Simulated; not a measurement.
# Ti2CBr2 (model structure) sheet: optical absorption

Aim: how much light one layer of Ti2CBr2 (model structure) absorbs, and at which energies. The cell was made here by substitution or stacking, whether or not such a phase is known.

Method: DFT, PBE, plane-wave PAW, default files, scalar-relativistic, independent-particle optical response without local fields.

This is a report of a sequence of runs, with most program output left out.

### 1. Set-up

The cell holds 5 atoms: 2 Br, 2 Ti and 1 C. Its edges and angles: a = 3.408 Å, b = 3.408 Å, c = 35.498 Å, α = 90.0°, β = 90.0°, γ = 120.0°. All Cl replaced by Br in a single layer of Ti2CCl2. Vacuum lies along c. The height across the vacuum is the one that the program set for its solve, not the one typed.

### 2. Relaxation

Spectra hang on bond lengths, so the cell is first brought to its minimum.

This step: DFT, PBE, plane-wave PAW, default files, scalar-relativistic, relaxation.

File input.yaml:

```yaml
crystal:
  lattice:
    - [3.4084205, 0.0, 0.0]
    - [-1.70421025, 2.95177874, 0.0]
    - [0.0, 0.0, 21.54955126]
  atoms:
    - { symbol: Br, position: [0.0, 0.0, 0.36428425] }
    - { symbol: Br, position: [0.66666667, 0.33333333, 0.63571575] }
    - { symbol: Ti, position: [0.0, 0.0, 0.55321044] }
    - { symbol: Ti, position: [0.66666667, 0.33333333, 0.44678956] }
    - { symbol: C, position: [0.33333333, 0.66666667, 0.5] }
  periodic: [true, true, false]
kpoints:
  mp_grid: { grid: [9, 9, 1] }
scf:
  occupations: { method: fermi_dirac, width: 0.05 }
hamiltonian:
  xc: pbe
  pseudopotentials: { kind: paw }
output:
  forces: true
  stress: true
relax:
  f_tol: 0.02
  max_steps: 50
  cell: {}
```

Command:

```sh
dft run input.yaml --threads 4 --pin off --max-ram 8192MiB --backend cpu --events-out ev --progress --plain --runs-dir out
```

Run time: 13 s. Hardware: 4 threads of Intel Xeon Platinum 8375C at 2.90GHz (Ice Lake), shared host; peak memory 0.76 GiB; 47 s of CPU time.

With the open boundary the program solves in a cell lengthened to 35.5 Å along the normal; volumes below are of that cell.

Relaxation path:

```csv
step,energy less that of the first step (eV),largest force component (eV/Å),volume (Å³)
1,0.0000,1.8288,357.15
2,-0.0190,2.3596,348.77
3,-0.2654,0.2186,336.05
4,-0.2742,0.2735,339.36
5,-0.2798,0.0137,339.15
6,-0.2799,0.0023,338.89
7*,-0.2782,0.0022,338.89
```

Relaxation steps marked * repeat the geometry before them on a plane-wave basis chosen anew for their cell, so energy and pressure can jump there.

Forces are held to the 12 operations that the run works with; a distortion that breaks them can't arise in this run.

```csv
cell as run,before,after,change
a (Å),3.408,3.320,-2.6 %
b (Å),3.408,3.320,-2.6 %
```

The atoms that moved most (Å, along periodic axes as changes of fractional coordinates times the final cell, across vacuum about the mean position):

```csv
atom,dx,dy,dz,length
Ti3,0.000,0.000,-0.084,0.084
Ti4,0.000,0.000,0.084,0.084
Br1,0.000,0.000,0.030,0.030
Br2,0.000,0.000,-0.030,0.030
```

The relaxation ends with a largest force component of 0.0022 eV/Å.

### 3. Ground state and bands

First the ground state: is it a metal or has it a gap?

This step: DFT, PBE, plane-wave PAW, default files, scalar-relativistic, ground state.

The cell differs from the one that the last finished run ended in (c 35.498 → 20.790 Å).

File input.yaml:

```yaml
crystal:
  lattice:
    - [3.3201599595, 0.0, 0.0]
    - [-1.6600799797, 2.8753428695, 0.0]
    - [0.0, 0.0, 20.79]
  atoms:
    - { symbol: Br, position: [0.0, 0.0, 0.3607517786] }
    - { symbol: Br, position: [0.6666666667, 0.3333333333, 0.6392482214] }
    - { symbol: Ti, position: [0.0, 0.0, 0.5511123647] }
    - { symbol: Ti, position: [0.6666666667, 0.3333333333, 0.4488876353] }
    - { symbol: C, position: [0.3333333333, 0.6666666667, 0.5] }
kpoints:
  mp_grid: { grid: [9, 9, 1] }
  band_path:
    path:
      - [0.0, 0.0, 0.0]
      - [0.5, 0.0, 0.0]
      - [0.33333333, 0.33333333, 0.0]
      - [0.0, 0.0, 0.0]
    npoints: 20
scf:
  occupations: { method: fermi_dirac, width: 0.05 }
  n_extra_bands: 9
hamiltonian:
  xc: pbe
  pseudopotentials: { kind: paw }
output:
  forces: true
  stress: true
  populations: true
  write_bands: true
```

It took 2.8 s on 4 threads; peak memory 0.61 GiB.

This step gave:

```
free energy         : -10822.1652 eV
Fermi energy        : 1.984 eV
electrons           : 42
symmetry operations : 12
gap on the path     : 0 eV
```

There are states at the Fermi level within the smearing, so the occupations stay smeared and the carriers get a Drude term.

Electronic bands along the path, in eV, zero at the Fermi level; # counts the bands kept:

```csv
point,#8,#9,#10,#11,#12,#13,#14,#15
Γ,-2.05,-1.25,-1.25,-0.15,-0.15,0.71,1.69,1.69
halfway,-2.68,-2.62,-2.14,-0.83,0.69,0.90,1.40,1.76
M,-3.05,-2.63,-2.30,-1.47,1.49,1.66,1.92,1.96
halfway,-3.55,-3.17,-2.47,-0.59,1.08,1.39,1.86,2.08
K,-3.58,-3.58,-2.40,0.42,0.71,0.71,1.95,2.02
halfway,-3.08,-2.78,-2.64,-0.42,0.16,1.33,1.60,1.67
Γ,-2.05,-1.25,-1.25,-0.15,-0.15,0.71,1.69,1.69
```

### 4. Spectrum

With the density converged, the vertical transitions are summed over the zone.

This step: DFT, PBE, plane-wave PAW, default files, scalar-relativistic, independent-particle optical response without local fields.

input.yaml, the sections that differ from step 3:

```yaml
kpoints:
  mp_grid: { grid: [12, 12, 1] }
scf:
  occupations: { method: fermi_dirac, width: 0.05 }
output:
  optics:
    e_range: [0, 20]
    de: 0.05
    sigma: 0.05
    drude_damping: 0.1
    nscf_kmesh: { grid: [18, 18, 1] }
    bands: { spectra_wanted_up_to: 20 }
# crystal, hamiltonian: as in step 3
```

The job ended after 43 s (4 threads; peak memory 1.5 GiB; 2.8 min of CPU time).

This step gave:

| Item | Value |
| --- | --- |
| strongest absorbance peak | 4.502 eV |
| peak absorbance | 27.33 % |
| bands summed | 103 |
| spectra valid up to | 27.37 eV |
| program's estimate of the k-sum error in Im epsilon | 0.13 % |
| electrons in the f-sum | 31.70 |

The absorbance of the free sheet, E ∥ x or y has structure finer than the step of the table below, so its rows give means over 1 eV, whole bins alone (the curve runs from 0.3 to 20 eV). Peaks (eV: height): 0.6: 18.4, 4.5: 27.3, 5.5: 20.4, 6.8: 17.8, 7.1: 16.3, 10.9: 25.2, 12.6: 17.3.

Table of absorbance of the free sheet, E ∥ x or y by photon energy; means over each step:

```csv
photon energy (eV),"absorbance of the free sheet, E ∥ x or y (%)"
1,6.49
2,3.56
3,4.95
4,13.8
5,16.8
6,11.0
7,11.5
8,11.9
9,12.1
10,20.5
11,19.8
12,14.9
13,14.3
14,11.4
15,10.1
16,8.73
17,6.86
18,5.70
19,4.38
```

The Im polarisability per area, E ∥ x or y has structure finer than the step of the table below, so its rows give means over 0.5 eV, whole bins alone (the curve runs from 0.3 to 20 eV). Peaks (eV: height): 0.60: 60.1, 4.50: 13.6.

Table of Im polarisability per area, E ∥ x or y by photon energy; means over each step:

```csv
photon energy (eV),"Im polarisability per area, E ∥ x or y (Å)"
1.0,8.49
1.5,3.12
2.0,2.99
2.5,2.28
3.0,2.78
3.5,2.94
4.0,5.70
4.5,10.2
5.0,5.38
5.5,6.25
6.0,2.75
6.5,2.82
7.0,3.54
7.5,2.06
8.0,2.95
8.5,2.15
9.0,2.11
9.5,3.90
10.0,4.00
10.5,4.19
11.0,3.95
11.5,2.53
12.0,2.25
12.5,2.38
13.0,1.96
13.5,1.76
14.0,1.44
14.5,1.21
15.0,1.20
15.5,1.11
16.0,0.930
16.5,0.844
17.0,0.664
17.5,0.605
18.0,0.517
18.5,0.438
19.0,0.387
19.5,0.331
```

The Re polarisability per area, E ∥ x or y by photon energy:

```csv
photon energy (eV),"Re polarisability per area, E ∥ x or y (Å)"
0.5,-5.14
1.0,-13.8
1.5,-0.757
2.0,0.776
2.5,2.78
3.0,4.14
3.5,4.63
4.0,8.83
4.5,0.471
5.0,0.186
5.5,-2.03
6.0,-1.34
6.5,0.394
7.0,0.0741
7.5,0.576
8.0,0.199
8.5,-0.0760
9.0,1.26
9.5,1.06
10.0,0.0744
10.5,-0.654
11.0,-2.60
11.5,-1.68
12.0,-1.65
12.5,-1.22
13.0,-1.51
13.5,-1.56
14.0,-1.67
14.5,-1.45
15.0,-1.47
15.5,-1.41
16.0,-1.39
16.5,-1.31
17.0,-1.29
17.5,-1.17
18.0,-1.11
18.5,-1.07
19.0,-0.958
19.5,-0.894
20.0,-0.850
```

### 5. Summary of results

```yaml
gap_on_the_path: 0 eV
strongest_absorbance_peak: 4.50 eV
peak_absorbance: 27.3 %
```

In words: At this level (PBE, independent particles) the Ti2CBr2 sheet is metallic or nearly so and absorbs 3.4 % of green light at normal incidence. In the base run the highest peak of the absorbance, the carriers’ rise at the lowest energies apart, is 27.3 % of normally incident light, at 4.50 eV (E ∥ x, up to 20 eV). The carriers' damping of 0.1 eV is typed, not computed; it shapes the response at the lowest energies. The run has no spin polarisation; magnetic order or correlation, untested here, could change the spectrum. In the base run the cell is 20.8 Å high, and the in-plane polarisability is (ε − 1) times that height over 4π; a run in another cell uses its own height. The Fermi-Dirac width of 0.05 eV acts as an electron temperature of 580 K in the carriers' term.

[Logs are printed without paths, hosts, clocks, repeated set-up lines and the standing remarks that a program may print on its own settings, such as how far it seeks lower states.]

[Hosts, paths, dates, database ids (printed as entryN), source tags and the programs' standing remarks are cut or masked in the printed files.]
